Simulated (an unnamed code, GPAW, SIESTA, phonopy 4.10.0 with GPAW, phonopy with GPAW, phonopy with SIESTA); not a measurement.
# Sn (Fd-3m): phonons from several programs

Wanted: supercells of Sn (Fd-3m) of one size, with several sources of forces.

Method: DFT PBE, scalar-relativistic, plane waves, PAW (first level), in the unnamed code.

This is a report of a sequence of runs, with most program output left out.

The database entry behind the starting cell differs from later determinations by our own check (about 0.3 % short, nanocrystals), so it need not match the best structure at ambient conditions.

**1. Starting point**

The structure is cubic, space group Fd-3m (No. 227). The conventional cell has a = 6.467 Å, b = 6.467 Å, c = 6.467 Å, α = 90.00°, β = 90.00°, γ = 90.00°. Nearest to Sn lie 4 Sn at 2.80 Å.

**2. A first look**

A cheap run with smearing and empty bands tells whether the crystal has a gap, which sets the smearing width and the k meshes later on.

input.yaml

```yaml
crystal:
  lattice:
    - [-3.2333428, 0.0, 3.2333428]
    - [0.0, 3.2333428, 3.2333428]
    - [-3.2333428, 3.2333428, 0.0]
  atoms:
    - { symbol: Sn, position: [0.5, 0.5, 0.5] }
    - { symbol: Sn, position: [0.25, 0.25, 0.25] }
kpoints:
  mp_grid: { grid: [6, 6, 6] }
hamiltonian:
  xc: pbe
scf:
  occupations: { method: gaussian, width: 0.1 }
output:
  forces: true
  stress: true
  eigenvalues: true
```

Started as:

```bash
dft run input.yaml --threads 4 --pin off --max-ram 17408MiB --backend cpu --events-out ev --progress --plain --runs-dir out
```

Run time: 0.95 s. Hardware: 4 threads of Arm Neoverse V1, shared host; peak memory 0.31 GiB.

Numbers from this step:

```
pressure          : 3.881 GPa
volume per atom   : 33.80 Å³
gap on the k-mesh : 0 eV
```

No gap opens on this mesh, so smearing is kept; the start stands at 3.9 GPa.

**3. Relaxation**

Harmonic phonons need atoms free of forces, and the cell at zero pressure is wanted, so the reference level first brings cell and atoms to rest.

input.yaml: that of step 2 with these lines changed.

```diff
@@ -9,3 +9,3 @@
 kpoints:
-  mp_grid: { grid: [6, 6, 6] }
+  mp_grid: { grid: [12, 12, 12] }
 hamiltonian:
@@ -18 +18,6 @@
   eigenvalues: true
+relax:
+  adjacent_minimum: "off"
+  f_tol: 0.005
+  max_steps: 80
+  cell: { stress_tol: 0.05 }
```

Elapsed: 7.6 s, on 4 threads; peak memory 0.41 GiB; 27 s of CPU time.

The steps of the relaxation:

```csv
step,energy less that of the first step (eV),largest force component (eV/Å),pressure (GPa),volume (Å³)
1,0.0000,0.0000,3.79,67.61
2,-0.0491,0.0000,-1.43,77.11
3,-0.0649,0.0000,-0.25,74.25
4,-0.0654,0.0000,0.02,73.67
5*,-0.0664,0.0000,0.02,73.67
```

Relaxation steps marked * repeat the geometry before them on a plane-wave basis chosen anew for their cell, so energy and pressure can jump there.

Forces are held to the 48 operations that the run works with; a distortion that breaks them can't arise in this run.

```csv
"conventional cell, symmetrised",before,after,change
a (Å),6.467,6.655,+2.9 %
b (Å),6.467,6.655,+2.9 %
c (Å),6.467,6.655,+2.9 %
volume (Å³/atom),33.80,36.84,+9.0 %
```

Final coordinates:

```xyz
2
Lattice="-3.3273 0.0000 3.3273 0.0000 3.3273 3.3273 -3.3273 3.3273 0.0000" Properties=species:S:1:pos:R:3 pbc="T T T"
Sn   -3.3273    3.3273    3.3273
Sn   -1.6637    1.6637    1.6637
```

Worked out from the results:

```
pressure        : 0.01519 GPa
volume per atom : 36.84 Å³
```

**4. Relaxing the cell and atoms**

The search is taken up again from its last cell.

input.yaml, the sections that differ from step 3:

```yaml
crystal:
  lattice:
    - [-3.3273248803, 0.0, 3.3273248803]
    - [0.0, 3.3273248803, 3.3273248803]
    - [-3.3273248803, 3.3273248803, 0.0]
  atoms:
    - { symbol: Sn, position: [0.5, 0.5, 0.5] }
    - { symbol: Sn, position: [0.25, 0.25, 0.25] }
# kpoints, hamiltonian, scf, output, relax: as in step 3
```

The job ended after 3.3 s (4 threads; peak memory 0.41 GiB; 12 s of CPU time).

Little changed from the start: no atom moved by 0.005 Å and no cell edge by 0.1 %.

Numbers from this step:

| Quantity | Value |
| --- | --- |
| pressure | 0.01518 GPa |

**5. Tight relaxation**

Linear response wants forces and stress near zero, so the relaxation is tightened. Mesh or smearing change with it, which can move the cell a little.

input.yaml, the sections that differ from step 4:

```yaml
scf:
  occupations: { method: methfessel_paxton, width: 0.15 }
output:
  forces: true
  stress: true
  eigenvalues: true
  write_density: true
  write_potential: true
  elf: true
  volumetric_format: npy
relax:
  adjacent_minimum: "off"
  f_tol: 0.001
  max_steps: 60
  cell: { stress_tol: 0.01 }
# crystal, kpoints, hamiltonian: as in step 4
```

Wall time 5.2 s (4 threads); peak memory 0.42 GiB.

Little changed from the start: no atom moved by 0.005 Å and no cell edge by 0.1 %.

Numbers from this step:

| Item | Value |
| --- | --- |
| pressure | -0.003753 GPa |
| volume per atom | 36.85 Å³ |

The pressure is down to 0.004 GPa, small enough for phonons.

**6. Linear response in the unnamed code**

Linear response needs no supercell and no finite shift, so it serves as the reference.

input.yaml

```yaml
crystal:
  lattice:
    - [-3.3278355096, 0.0, 3.3278355096]
    - [0.0, 3.3278355096, 3.3278355096]
    - [-3.3278355096, 3.3278355096, 0.0]
  atoms:
    - { symbol: Sn, position: [0.5, 0.5, 0.5] }
    - { symbol: Sn, position: [0.25, 0.25, 0.25] }
kpoints:
  mp_grid: { grid: [10, 10, 10] }
hamiltonian:
  xc: pbe
scf:
  occupations: { method: fermi_dirac, width: 0.1 }
output:
  eigenvalues: true
phonons:
  method: dfpt
  qmesh: [2, 2, 2]
  temperatures: { t_max: 1000, t_step: 50 }
  qpath:
    path:
      - [[0.0, 0.0, 0.0], [0.0, 0.5, 0.5], [0.0, 0.625, 0.375]]
      - [[-0.375, 0.375, 0.0], [0.0, 0.0, 0.0], [0.0, 0.5, 0.0], [-0.25, 0.5, 0.25], [0.0, 0.5, 0.5]]
    npoints: 12
```

Wall time 28 s (4 threads); peak memory 1.2 GiB; 1.8 min of CPU time.

Worked out from the results:

* sum-rule residual before enforcement: 2.83e-5 eV/Å²
* lowest frequency on the path: 0 cm⁻¹
* share of modes beyond 3i cm⁻¹ on the dense interpolated mesh: 0
* mean frequency: 112.8 cm⁻¹
* Debye temperature (second moment): 235 K
* logarithmic mean frequency: 92.8 cm⁻¹
* highest optical zone-centre mode (no LO-TO term): 171.3 cm⁻¹
* lowest optical zone-centre mode: 171.3 cm⁻¹
* lowest mode on the q mesh (acoustic ones at the zone centre apart): 32.38 cm⁻¹
* zero-point energy per atom: 20.98 meV
* heat capacity at 300 K: 24.20 J/(mol atoms K)
* vibrational entropy at 300 K: 45.51 J/(mol atoms K)

Frequencies (cm⁻¹) at each irreducible wavevector; negative means imaginary. Frequencies by wavevector:

```csv
q (fractions),star,mode 1,mode 2,mode 3,mode 4,mode 5,mode 6
0 0 0,1,0,0,0,171.3,171.3,171.3
0 0 -0.5,4,32.38,32.38,122.6,144.5,171.8,171.8
0 -0.5 -0.5,3,37.05,37.05,140,140,166,166
```

No LO-TO term; unit eigenvectors of the mass-weighted matrix. Modes at Γ:

```csv
mode,frequency (cm⁻¹),symmetry
1,0.0,T1u
2,0.0,T1u
3,0.0,T1u
4,171.3,T2g
5,171.3,T2g
6,171.3,T2g
```

Displacements in mode 5 (171.3 cm⁻¹), the largest set to 1:
```
Sn1 -1.00 -0.65 -0.67
Sn2  1.00  0.65  0.67
```

The lowest mode on the 2×2×2 mesh, acoustic ones at Γ apart, lies at 32 cm⁻¹.

**7. The level's own cell, GPAW PBE**

A level has its own equilibrium cell, which is sought here; levels that aren't relaxed below take the first one's cell. Plane waves don't move with the atoms and converge with the cutoff; the PAW setups add fixed atomic parts.

This step: DFT PBE, scalar-relativistic, plane waves, GPAW PAW setups (GPAW 26.7.0).

relax.py

```python
import os
import numpy as np
from ase.io import read, write
from gpaw import GPAW, PW, FermiDirac
from ase.constraints import FixSymmetry
from ase.optimize import BFGS
from ase.filters import FrechetCellFilter

def calculator(label):
    return GPAW(mode=PW(650), xc='PBE', kpts={'size': (12, 12, 12), 'gamma': True}, occupations=FermiDirac(0.1),
                convergence={'forces': 1e-4, 'density': 1e-7}, maxiter=200, txt=label + '.txt')

atoms = read('POSCAR')
atoms.set_constraint(FixSymmetry(atoms, symprec=1e-3))
atoms.calc = calculator('relax')
opt = BFGS(FrechetCellFilter(atoms), trajectory='relax.traj')
if not opt.run(fmax=0.002, steps=80):
    raise RuntimeError('relaxation not converged')
print('cell', atoms.cell.cellpar().round(4), 'volume per atom', round(atoms.get_volume() / len(atoms), 4))
```

POSCAR

```
Sn
 1.0000000000000000
    -3.3278355095810315   -0.0000000000000000    3.3278355095810315
     0.0000000000000000    3.3278355095810315    3.3278355095810315
    -3.3278355095810315    3.3278355095810315    0.0000000000000000
 Sn 
   2
Direct
  0.4999999999999999  0.4999999999999999  0.5000000000000000
  0.2499999999999999  0.2499999999999999  0.2500000000000000
```

Started as:

```bash
mpirun -n 4 gpaw python relax.py
```

The steps of the relaxation:

```csv
step,energy less that of the first step (eV),volume (Å³)
1,0.0000,73.71
2,-0.0001,73.63
3,-0.0003,73.29
```

```csv
"conventional cell, symmetrised",before,after,change
a (Å),6.656,6.643,-0.2 %
b (Å),6.656,6.643,-0.2 %
c (Å),6.656,6.643,-0.2 %
volume (Å³/atom),36.85,36.64,-0.6 %
```

The relaxed structure:

```
Sn
1.0
    -3.32147    0.00000    3.32147
     0.00000    3.32147    3.32147
    -3.32147    3.32147    0.00000
Sn
2
Direct
  0.50000 0.50000 0.50000
  0.25000 0.25000 0.25000
```

Numbers from this step:

```
volume per atom : 36.64 Å³
```

Its volume is 0.6 % below that of the first level. The cutoff is raised for this step, since the stress converges more slowly than the forces and a low one would shrink the cell.

**8. Forces on displaced supercells, GPAW PBE (own cell)**

Moving one atom of a 2×2×2 supercell by 0.02 Å and reading all forces gives a row of force constants; symmetry keeps the number of cells small.

forces.py

```python
import os
import numpy as np
from ase.io import read, write
from gpaw import GPAW, PW, FermiDirac
from glob import glob
from ase.parallel import parprint, world

def calculator(label):
    return GPAW(mode=PW(600), xc='PBE', kpts={'size': (5, 5, 5), 'gamma': True}, occupations=FermiDirac(0.1),
                convergence={'forces': 1e-4, 'density': 1e-7}, maxiter=200, txt=label + '.txt')

forces = []
for name in sorted(glob('POSCAR-*')):
    atoms = read(name, format='vasp')
    atoms.calc = calculator(name.replace('POSCAR', 'disp'))
    forces.append(atoms.get_forces())
    parprint(name, 'energy', round(atoms.get_potential_energy(), 6), 'eV  largest force', round(float(abs(forces[-1]).max()), 5), 'eV/A', flush=True)
if world.rank == 0:
    np.save('forces.npy', np.array(forces))
```

POSCAR

```
Sn
 1.0000000000000000
    -3.3214703999999986    0.0000000000000000    3.3214703999999977
     0.0000000000000000    3.3214703999999977    3.3214703999999977
    -3.3214703999999986    3.3214703999999982    0.0000000000000000
 Sn 
   2
Direct
  0.4999999999999998  0.5000000000000000  0.5000000000000001
  0.2499999999999999  0.2500000000000000  0.2500000000000001
```

displace.py

```python
import phonopy
from phonopy.interface.calculator import read_crystal_structure, write_supercells_with_displacements

cell, info = read_crystal_structure('POSCAR', interface_mode='vasp')
ph = phonopy.Phonopy(cell, supercell_matrix=[2, 2, 2], primitive_matrix='P')
ph.generate_displacements(distance=0.02)
write_supercells_with_displacements('vasp', ph.supercell, ph.supercells_with_displacements)
ph.save('phonopy_disp.yaml')
print(len(ph.supercells_with_displacements), 'displaced supercells of', len(ph.supercell), 'atoms')
```

Started as:

```bash
python displace.py
mpirun -n 4 gpaw python forces.py
```

The largest force component is 0.100 eV/Å.

**9. From forces to phonons, GPAW PBE (own cell)**

Forces over shifts give the constants, symmetry fills in the rest, and the drift of the forces is removed so that the acoustic modes vanish at Γ. Only wavevectors that fit the supercell are exact.

phonons.py

```python
import numpy as np
import phonopy

ph = phonopy.load('phonopy_disp.yaml', produce_fc=False, is_nac=False)
f = np.load('forces.npy')
ph.forces = f - f.mean(axis=1, keepdims=True)
ph.produce_force_constants()
ph.symmetrize_force_constants()
ph.run_mesh([2, 2, 2], is_gamma_center=True)
for q, w, x in zip(ph.mesh.qpoints, ph.mesh.weights, ph.mesh.frequencies):
    print('q', np.round(q, 4), 'weight', w, 'THz', np.round(x, 3))
ph.run_mesh([15, 15, 15], is_gamma_center=True)
ph.run_thermal_properties(temperatures=[100, 300], cutoff_frequency=0.05)
for t, F, S, C in zip(*ph.thermal_properties.thermal_properties):
    print(f'T {t:.0f} K  F {F:.3f} kJ/mol  S {S:.3f} J/K/mol  Cv {C:.3f} J/K/mol')
```

Started as:

```bash
python phonons.py
```

Worked out from the results:

| Item | Value |
| --- | --- |
| mean frequency | 113.5 cm⁻¹ |
| Debye temperature (second moment) | 236 K |
| logarithmic mean frequency | 93.6 cm⁻¹ |
| highest optical zone-centre mode (no LO-TO term) | 172.4 cm⁻¹ |
| lowest optical zone-centre mode | 172.4 cm⁻¹ |
| lowest mode on the q mesh (acoustic ones at the zone centre apart) | 32.8 cm⁻¹ |
| zero-point energy per atom | 21.11 meV |
| heat capacity at 300 K | 24.19 J/(mol atoms K) |
| vibrational entropy at 300 K | 45.31 J/(mol atoms K) |

No LO-TO term; unit eigenvectors of the mass-weighted matrix. Modes at Γ:

```csv
mode,frequency (cm⁻¹),symmetry
1,0.0,T1u
2,0.0,T1u
3,0.0,T1u
4,172.4,T2g
5,172.4,T2g
6,172.4,T2g
```

Frequencies (cm⁻¹) at each irreducible wavevector; negative means imaginary. Frequencies by wavevector:

```csv
q (fractions),star,mode 1,mode 2,mode 3,mode 4,mode 5,mode 6
0 0 0,1,0,0,0,172.4,172.4,172.4
-0.5 0 0,4,32.8,32.8,123.7,145.2,172.8,172.8
-0.5 -0.5 0,3,37.92,37.92,140.8,140.8,166.8,166.8
```

Phonopy, no LO-TO term. Phonon branches along the path, in cm⁻¹:

```csv
point,branch 1,branch 2,branch 3,branch 4,branch 5,branch 6
Γ,0,0,0,172,172,172
halfway,25,25,80,169,171,171
X,38,38,141,141,167,167
halfway,38,49,137,140,167,168
U,37,66,128,138,169,170
jump to K,37,66,128,138,169,170
halfway,27,42,80,164,172,173
Γ,0,0,0,172,172,172
halfway,23,23,71,167,173,173
L,33,33,124,145,173,173
halfway,38,59,120,143,171,172
W,58,58,132,132,170,170
halfway,48,48,136,136,168,168
X,38,38,141,141,167,167
```

Harmonic thermodynamic functions per atom, summed by phonopy over a mesh off the zone centre; melting is ignored. Thermodynamic functions:

```csv
T (K),F_vib (meV/atom),S (J/mol-atom/K),C_V (J/mol-atom/K)
0,21.11,0,0
50,19.08,9.621,11.94
100,11.15,20.62,19.45
200,-18.69,35.66,23.31
300,-60.96,45.31,24.19
400,-111.7,52.33,24.52
500,-168.9,57.81,24.67
600,-231.2,62.32,24.75
700,-297.8,66.14,24.8
800,-368.1,69.45,24.84
900,-441.7,72.38,24.86
1000,-518.1,75,24.87
```

The highest mode goes from 171.9 cm⁻¹ in the first level to 172.8 cm⁻¹, in a cell 0.6 % smaller.

**10. The two compared: unnamed-code PBE and GPAW PBE 600 (own cell)**

Modes are matched by rank at each shared wavevector, so modes of unlike symmetry can be paired where their order differs.

Worked out from the results:

```yaml
root_mean_square_difference: 0.86 cm⁻¹
largest_difference: 1.08 cm⁻¹
root_mean_square_difference_on_the_path: 0.8 cm⁻¹
largest_difference_on_the_path: 1.1 cm⁻¹
```

The 12 of 15 modes that differ most. Frequencies side by side:

```csv
q (reciprocal lattice),mode,unnamed-code PBE (cm⁻¹),GPAW PBE 600 (own cell) (cm⁻¹)
0 0 0,4,171.3,172.4
0 0 0,5,171.3,172.4
0 0 0,6,171.3,172.4
0 0 -0.5,3,122.6,123.7
0 0 -0.5,4,144.5,145.2
0 0 -0.5,5,171.8,172.8
0 0 -0.5,6,171.8,172.8
0 -0.5 -0.5,1,37.05,37.92
0 -0.5 -0.5,2,37.05,37.92
0 -0.5 -0.5,3,140,140.8
0 -0.5 -0.5,4,140,140.8
0 -0.5 -0.5,5,166,166.8
```

Lines: unnamed-code PBE. The phonon branches at the labelled points (cm⁻¹):

```csv
point,branch 1,branch 2,branch 3,branch 4,branch 5,branch 6
Γ,0,0,0,171,171,171
halfway,25,25,80,168,170,170
X,37,37,140,140,166,166
halfway,37,48,136,139,167,167
U,37,65,128,138,168,169
K,37,65,128,138,168,169
halfway,27,41,79,163,171,172
Γ,0,0,0,171,171,171
halfway,23,23,71,166,172,172
L,32,32,123,144,172,172
halfway,37,58,120,142,170,171
W,57,57,131,131,169,169
halfway,48,48,136,136,168,168
X,37,37,140,140,166,166
```

The same for GPAW PBE 600 (own cell):

```csv
point,branch 1,branch 2,branch 3,branch 4,branch 5,branch 6
Γ,0,0,0,172,172,172
X,38,38,141,141,167,167
U,37,66,128,138,169,170
K,37,66,128,138,169,170
Γ,0,0,0,172,172,172
L,33,33,124,145,173,173
W,58,58,132,132,170,170
X,38,38,141,141,167,167
```

Differences on the mesh leave out the acoustic modes at Γ and count each listed wavevector once.

The largest difference on the solved modes is 1.08 cm⁻¹, 0.63 % of the first level's highest frequency.

**11. Relaxing the cell, SIESTA PBE SZ**

A level has its own equilibrium cell, which is sought here; levels that aren't relaxed below take the first one's cell. Strictly confined atomic orbitals (SZ) keep the basis small; forces then carry an error of the basis and a ripple from the real-space grid.

This step: DFT PBE, numerical atomic orbitals (SZ), PseudoDojo norm-conserving pseudopotentials converted to PSML (SIESTA 5.4.2).

relax.py

```python
import os
import numpy as np
from ase.io import read, write
from ase.units import Rydberg
from ase.calculators.siesta import Siesta
from ase.calculators.siesta.parameters import Species
from ase.constraints import FixSymmetry
from ase.optimize import BFGS
from ase.filters import FrechetCellFilter

def calculator(label):
    return Siesta(label='siesta', directory=label, command='mpirun -n 4 siesta < PREFIX.fdf > PREFIX.out', xc='PBE', basis_set='SZ',
                  energy_shift=0.005 * Rydberg, mesh_cutoff=300 * Rydberg, spin='non-polarized', pseudo_path=os.path.abspath('pseudo'), symlink_pseudos=True,
                  species=[Species(symbol=e, basis_set='SZ', pseudopotential=e + '.psml') for e in ['Sn']],
                  fdf_arguments={'kgrid.MonkhorstPack': ['12 0 0 0.0', '0 12 0 0.0', '0 0 12 0.0'], 'SCF.DM.Tolerance': 1e-6, 'MaxSCFIterations': 200, 'SCF.MustConverge': True,
                                 'ElectronicTemperature': '0.1 eV', 'SCF.Mixer.Weight': 0.2, 'SCF.Mixer.History': 8, 'Diag.ParallelOverK': True})

atoms = read('POSCAR')
atoms.set_constraint(FixSymmetry(atoms, symprec=1e-3))
atoms.calc = calculator('relax')
opt = BFGS(FrechetCellFilter(atoms), trajectory='relax.traj')
if not opt.run(fmax=0.002, steps=80):
    raise RuntimeError('relaxation not converged')
print('cell', atoms.cell.cellpar().round(4), 'volume per atom', round(atoms.get_volume() / len(atoms), 4))
```

POSCAR

```
Sn
 1.0000000000000000
    -3.3278355095810315   -0.0000000000000000    3.3278355095810315
     0.0000000000000000    3.3278355095810315    3.3278355095810315
    -3.3278355095810315    3.3278355095810315    0.0000000000000000
 Sn 
   2
Direct
  0.4999999999999999  0.4999999999999999  0.5000000000000000
  0.2499999999999999  0.2499999999999999  0.2500000000000000
```

Started as:

```bash
python relax.py
```

The steps of the relaxation:

```csv
step,energy less that of the first step (eV),volume (Å³)
1,0.0000,73.71
2,-0.0067,74.37
3,-0.0205,77.25
4,-0.0205,77.43
```

```csv
"conventional cell, symmetrised",before,after,change
a (Å),6.656,6.766,+1.7 %
b (Å),6.656,6.766,+1.7 %
c (Å),6.656,6.766,+1.7 %
volume (Å³/atom),36.85,38.72,+5.1 %
```

Final coordinates:

```xyz
2
Lattice="-3.3830 0.0000 3.3830 0.0000 3.3830 3.3830 -3.3830 3.3830 0.0000" Properties=species:S:1:pos:R:3 pbc="T T T"
Sn   -3.3830    3.3830    3.3830
Sn   -1.6915    1.6915    1.6915
```

Numbers from this step:

```
volume per atom : 38.72 Å³
```

Its volume is 5.1 % above that of the first level, more than one functional should allow: the basis or the potentials of one of the two are at fault.

**12. Forces on displaced supercells, SIESTA PBE SZ (own cell)**

forces.py

```python
import os
import numpy as np
from ase.io import read, write
from ase.units import Rydberg
from ase.calculators.siesta import Siesta
from ase.calculators.siesta.parameters import Species
from glob import glob

def calculator(label):
    return Siesta(label='siesta', directory=label, command='mpirun -n 4 siesta < PREFIX.fdf > PREFIX.out', xc='PBE', basis_set='SZ',
                  energy_shift=0.005 * Rydberg, mesh_cutoff=300 * Rydberg, spin='non-polarized', pseudo_path=os.path.abspath('pseudo'), symlink_pseudos=True,
                  species=[Species(symbol=e, basis_set='SZ', pseudopotential=e + '.psml') for e in ['Sn']],
                  fdf_arguments={'kgrid.MonkhorstPack': ['5 0 0 0.0', '0 5 0 0.0', '0 0 5 0.0'], 'SCF.DM.Tolerance': 1e-6, 'MaxSCFIterations': 200, 'SCF.MustConverge': True,
                                 'ElectronicTemperature': '0.1 eV', 'SCF.Mixer.Weight': 0.2, 'SCF.Mixer.History': 8, 'Diag.ParallelOverK': True})

forces = []
for name in sorted(glob('POSCAR-*')):
    atoms = read(name, format='vasp')
    atoms.calc = calculator(name.replace('POSCAR', 'disp'))
    forces.append(atoms.get_forces())
    print(name, 'energy', round(atoms.get_potential_energy(), 6), 'eV  largest force', round(float(abs(forces[-1]).max()), 5), 'eV/A', flush=True)
np.save('forces.npy', np.array(forces))
```

POSCAR

```
Sn
 1.0000000000000000
    -3.3829920999999992    0.0000000000000000    3.3829920999999992
     0.0000000000000000    3.3829921000000018    3.3829920999999996
    -3.3829920999999992    3.3829921000000009    0.0000000000000000
 Sn 
   2
Direct
  0.5000000000000000  0.4999999999999999  0.5000000000000000
  0.2500000000000000  0.2500000000000000  0.2500000000000000
```

displace.py is that of step 8.

Started as:

```bash
python displace.py
python forces.py
```

The largest force component is 0.11 eV/Å.

(Continued in part 2 of 2.)

[Host names and launcher messages were left out of these logs when they were recorded.]

[Logs are printed without paths, hosts, clocks, repeated set-up lines and the standing remarks that a program may print on its own settings, such as how far it seeks lower states.]

[Hosts, paths, dates, database ids (printed as entryN), source tags and the programs' standing remarks are cut or masked in the printed files.]
